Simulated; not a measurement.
# Convergence of a linear-scaling basis for Pnnm (COD entry) AlH3, size series (192 atoms), part 2 of 2

Wanted: errors and times of a linear-scaling basis for Pnnm (COD entry) AlH3, size series (192 atoms). A setting counts as converged where the r.m.s. difference of forces stays under 1 % of the r.m.s. force.

Kohn-Sham DFT, PBE, PAW (set soft_2), plane waves.

The cell: 48 Al and 144 H. Only the Γ point is sampled, in a cell whose shortest periodic width is 11 Å.

So far. Step 12 (Support functions medium, spacing 0.19 Å): Forces differ from the reference by 0.33 meV/Å r.m.s., 0.090 % of their size, well within a tolerance of 1 %; the energy by -0.27 meV/atom. It took 4.1 times the reference's time (shared host, so rough). The two runs also began from different starting densities, which bears on cycles and time.

## Step 16: The first run in detail

The first run, on the default basis, asked for the full analyses, so its electronic structure is set out here.

Length of the force by element:

```tsv
element	coordination	atoms	mean length of the force (eV/Å)	spread	least	most
Al	all	48	0.406	0.287	0	0.609
H	all	144	0.635	0.229	0	0.764
```

Löwdin charges by element (they lack the spilled electrons, 0.018 e an atom on average):

```tsv
element	coordination	atoms	mean charge (e)	spread	least	most
Al	all	48	0.705	0.0025	0.702	0.707
H	all	144	-0.211	0.0313	-0.268	-0.187
```

Density of states as counts of states in windows of 1 eV (from the Fermi level), total and the larger projections:

```tsv
from (eV)	to (eV)	total	H s	Al p	Al s
-10	-9	0.3	0.2	0.0	0.1
-9	-8	12.6	6.4	1.6	4.3
-8	-7	19.7	9.1	4.0	6.2
-7	-6	27.0	13.0	6.9	6.7
-6	-5	12.4	6.7	2.2	3.4
-5	-4	35.9	18.9	12.0	4.6
-4	-3	50.8	26.4	21.5	2.4
-3	-2	42.3	26.6	14.4	0.9
-2	-1	51.8	37.3	12.2	1.6
-1	0	32.4	27.1	4.0	0.8
0	1	2.8	2.6	0.1	0.0
1	2	0.0	0.0	0.0	0.0
2	3	0.9	0.1	0.1	0.6
3	4	24.8	3.1	6.4	13.9
4	5	43.0	5.6	16.0	11.5
```

With fixed occupations the program's Fermi level is the highest filled level; weight inside the gap is the broadening of levels at its edges.

The levels nearest the highest filled one (over half full), pooled over k-points and spins:

```tsv
level less the highest filled one (eV)	occupation
-0.137	2
-0.137	2
-0.11	2
-0.11	2
0	2
0	2
3.09	0
3.09	0
3.24	0
3.40	0
3.40	0
3.44	0
```

Valence density in the ab plane at fractional z = 0.000, with atoms of Al and H within 0.2 Å of it. It is the smooth field of the valence electrons, not physical close to the nuclei.

Values in units of 1e-1 e/Å³, 13 rows by 16 columns, each cell a mean:
```
3.8 1.0 1.5 4.0 3.9 1.4 3.5 9.6 3.8 1.0 1.5 4.0 3.9 1.4 3.5 9.6
1.2 1.4 5.9 7.6 1.2 0.4 0.9 2.1 1.2 1.4 5.9 7.6 1.2 0.4 0.9 2.1
0.1 0.5 2.1 3.0 1.4 1.4 0.8 0.2 0.1 0.5 2.1 3.0 1.4 1.4 0.8 0.2
0.1 0.6 1.5 1.2 1.3 1.7 0.7 0.1 0.1 0.6 1.5 1.2 1.3 1.7 0.7 0.1
0.6 0.6 0.5 1.0 5.5 8.5 1.7 0.5 0.6 0.6 0.5 1.0 5.5 8.5 1.7 0.5
8.5 5.5 1.0 1.1 2.5 2.7 1.2 2.4 8.5 5.5 1.0 1.1 2.5 2.7 1.2 2.4
3.7 2.0 1.7 6.4 8.5 2.4 2.1 4.4 3.7 2.0 1.7 6.4 8.5 2.4 2.1 4.4
3.1 1.3 3.1 3.4 1.1 0.6 2.7 8.4 3.1 1.3 3.1 3.4 1.1 0.6 2.7 8.4
0.3 0.9 5.1 7.6 1.7 0.7 0.5 0.4 0.3 0.9 5.1 7.6 1.7 0.7 0.5 0.4
0.1 0.5 1.4 1.2 0.9 1.6 0.8 0.2 0.1 0.5 1.4 1.2 0.9 1.6 0.8 0.2
0.2 0.5 1.1 1.4 3.5 4.2 0.9 0.2 0.2 0.5 1.1 1.4 3.5 4.2 0.9 0.2
3.7 2.4 0.5 0.6 4.1 7.1 1.9 1.5 3.7 2.4 0.5 0.6 4.1 7.1 1.9 1.5
7.3 5.1 1.7 4.4 6.7 2.2 0.9 2.7 7.3 5.1 1.7 4.4 6.7 2.2 0.9 2.7
```
Columns run along a (10.8 Å), rows up along b (14.7 Å). Atoms in or near the plane, at fractional coordinates: Al at (0.25, 0.25), Al at (0.39, 0.04), Al at (0.11, 0.46), H at (0.25, 0.00), H at (0.05, 0.07), H at (0.45, 0.43), H at (0.31, 0.14), H at (0.19, 0.36), Al at (0.25, 0.75), Al at (0.39, 0.54), Al at (0.11, 0.96), H at (0.25, 0.50), H at (0.05, 0.57), H at (0.45, 0.93) and more.

Electrostatic potential energy in the ab plane at fractional z = 0.000, with atoms of Al and H within 0.2 Å of it. With pseudopotentials it is smooth inside the atoms' cores, unlike the true potential.

Values in eV, 13 rows by 16 columns, each cell a mean:
```
 -8  -9 -12  -5  -1   2  -4 -15  -8  -9 -12  -5  -1   2  -4 -15
  2  -3  -9 -10   5   6   5   2   2  -3  -9 -10   5   6   5   2
  6   6   0 -10  -9  -1   5   6   6   6   0 -10  -9  -1   5   6
  6   6  -1 -11 -10  -6   5   6   6   6  -1 -11 -10  -6   5   6
  6   6   5   3  -6 -12   2   4   6   6   5   3  -6 -12   2   4
-11  -6   4   5   2 -10  -9  -9 -11  -6   4   5   2 -10  -9  -9
 -6 -10 -10  -8 -12  -6  -9  -8  -6 -10 -10  -8 -12  -6  -9  -8
 -4  -9 -10  -2   5   6   1 -13  -4  -9 -10  -2   5   6   1 -13
  5   4  -4 -12   0   4   6   6   5   4  -4 -12   0   4   6   6
  6   5  -2 -12 -10  -7   4   6   6   5  -2 -12 -10  -7   4   6
  6   6   3  -5  -9  -5   5   6   6   6   3  -5  -9  -5   5   6
 -1   2   6   6  -2 -13  -6  -2  -1   2   6   6  -2 -13  -6  -2
 -9 -10  -3  -2  -8 -12  -8 -11  -9 -10  -3  -2  -8 -12  -8 -11
```
Columns run along a (10.8 Å; values clipped at the 3rd and 97th percentile), rows up along b (14.7 Å). Atoms in or near the plane, at fractional coordinates: Al at (0.25, 0.25), Al at (0.39, 0.04), Al at (0.11, 0.46), H at (0.25, 0.00), H at (0.05, 0.07), H at (0.45, 0.43), H at (0.31, 0.14), H at (0.19, 0.36), Al at (0.25, 0.75), Al at (0.39, 0.54), Al at (0.11, 0.96), H at (0.25, 0.50), H at (0.05, 0.57), H at (0.45, 0.93) and more.

Mean Löwdin charges: Al +0.70, H -0.21 e (they miss 1.2 % of the electrons, so they add up to more than the cell's charge). The largest share in the top eV of filled states is H s (86 % of the projected weight), and in the lowest eV of empty states Al s (59 % of the projected weight).

## Step 17: Local order

These statistics describe the geometry on which the runs were made.

Density 1.31 g/cm³, 9.523 Å³ an atom.

Pair distribution functions g(r), in bins of 0.2 Å:

```tsv
r (Å)	total	H-H	H-Al	Al-Al
1.60	1.35	0.00	3.60	0.00
1.80	2.43	0.00	6.50	0.00
2.00	0.00	0.00	0.00	0.00
2.20	0.67	1.19	0.00	0.00
2.40	1.94	3.46	0.00	0.00
2.60	1.25	2.06	0.00	1.47
2.80	0.33	0.58	0.00	0.00
3.00	0.83	0.99	0.71	0.00
3.20	0.49	0.00	0.65	4.01
3.40	0.60	0.40	0.56	2.64
3.60	1.12	0.81	1.77	0.00
3.80	2.03	1.72	2.82	0.00
4.00	1.43	1.41	1.71	0.00
4.20	0.46	0.31	0.76	0.00
4.40	0.80	1.19	0.35	0.00
4.60	1.41	1.78	0.31	4.71
4.80	0.89	0.53	1.58	0.00
5.00	0.46	0.54	0.27	0.83
5.20	1.19	1.44	0.75	1.51
5.40	1.26	1.50	0.71	2.45
5.60	0.66	0.46	1.08	0.00
5.80	1.15	1.07	1.20	1.51
6.00	1.29	0.62	2.52	0.00
6.20	1.08	1.56	0.53	0.00
6.40	0.83	0.82	0.74	1.51
6.60	0.87	1.06	0.62	0.69
6.80	1.00	0.68	1.30	1.98
7.00	1.17	1.21	1.30	0.00
```

Bonds by pair of elements; cutoffs follow the first minimum of g(r), held within bounds set by covalent radii, and pairs that aren't listed don't count as bonded:

```tsv
pair A-B	cutoff (Å)	bonds	mean length (Å)	spread (Å)	shortest (Å)	B about A	A about B
H-Al	2.17	288	1.74	0.053	1.67	2	6
```

How many atoms have how many bonded neighbours:

```tsv
element	mean	2	6
Al	6	0	48
H	2	144	0
```

First main peaks of g(r), for some of the pairs, lie near 2.47 Å (H-H) and 1.73 Å (H-Al). With the cutoffs above, all Al atoms have 6 and all H atoms have 2 bonded neighbours.

Local excerpt of 10 atoms (numbers count through the whole input) about H21, which bears the longest force; x, y, z are measured from there.

```tsv
atom	x	y	z	distance (Å)	bonds	Löwdin charge (e)	Fx	Fy	Fz (eV/Å)
H21	0.00	0.00	0.00	0.00	2	-0.25	0.09	0.76	0.00
Al3	0.87	-1.42	0.00	1.66	6	0.71	-0.61	-0.06	0.00
Al2	-0.67	1.64	0.00	1.77	6	0.70	0.00	0.00	0.00
H8	-0.67	-2.04	0.00	2.15	2	-0.27	0.00	0.00	0.00
H9	0.74	-1.47	1.78	2.43	2	-0.19	0.59	-0.16	-0.26
H38	0.74	-1.47	-1.78	2.43	2	-0.19	0.59	-0.16	0.26
H12	-1.95	1.07	1.10	2.48	2	-0.19	0.59	0.16	0.26
H39	-1.95	1.07	-1.10	2.48	2	-0.19	0.59	0.16	-0.26
H11	0.61	2.21	1.10	2.54	2	-0.19	-0.59	-0.16	0.26
H40	0.61	2.21	-1.10	2.54	2	-0.19	-0.59	-0.16	-0.26
```

The column of bonds counts only the pairs H-Al within 2.17 Å; other neighbours, such as metal atoms beside each other in a compound, aren't counted, and periodic images can show an atom twice.

## Step 18: Outcome

| Item | Value |
| --- | --- |
| free energy per atom | -146.2380 eV/atom |
| density | 1.308 g/cm³ |
| pressure | 0.2511 GPa |
| r.m.s. force component | 0.3668 eV/Å |
| gap (highest filled to lowest empty level) | 3.085 eV |
| wall time of the 11 DFT runs | 8.6 min |

In words: Against plane waves at 750 eV, the forces differ by 0.30 meV/Å (0.081 %) with support functions medium, and by 0.074 meV/Å in the closest run (support functions high). At 192 atoms the fastest of the runs at a preset level, support functions low, takes 2.4 times the time of plane waves, in 8 SCF cycles against 7. Differences between support functions and plane waves include what basis error the plane-wave run still has. As the typed spacing goes from 0.19 to 0.427 Å, the force difference goes from 0.33 to 38 meV/Å (not steadily; the least is 0.31 at 0.214 Å), while the time lies between 28 s and 69 s.

Filled and empty levels are parted by 3.09 eV at Γ alone; the mesh holds the band edges only if they fold onto it, so the gap at this level can be narrower or closed, while semilocal functionals tend to narrow gaps against experiment. With the cutoffs above, all Al atoms have 6 and all H atoms have 2 bonded neighbours.

What to keep in mind: The geometry starts from published positions and isn't relaxed at this level: its force components are 0.37 eV/Å r.m.s. The stress is far from hydrostatic: its diagonal is -1.3, 4.1, -2.0 GPa, compression counted positive.

Measured cost of this study's runs, whether or not they are used above (AlH3, 192 atoms, k-mesh 1×1×1), all on 4 threads of Arm Neoverse V2, shared host:

| run | level | cutoff | runs | wall time |
| --- | --- | --- | --- | --- |
| SCF and DOS | PBE | 420 eV | 1 | 18 s |
| SCF | PBE | 750 eV | 1 | 17 s |
| SCF | PBE, medium-accuracy support functions | 420 eV | 4 | 32 to 69 s each |
| SCF | PBE, low-accuracy support functions | 420 eV | 1 | 41 s |
| SCF | PBE, high-accuracy support functions | 420 eV | 1 | 2.6 min |
| SCF (altered settings) | PBE, medium-accuracy support functions | 420 eV | 3 | 28 to 33 s each |

[Logs are printed without paths, hosts, clocks, repeated set-up lines and the standing remarks that a program may print on its own settings, such as how far it seeks lower states.]

[Hosts, paths, dates, database ids (printed as entryN), source tags and the programs' standing remarks are cut or masked in the printed files.]
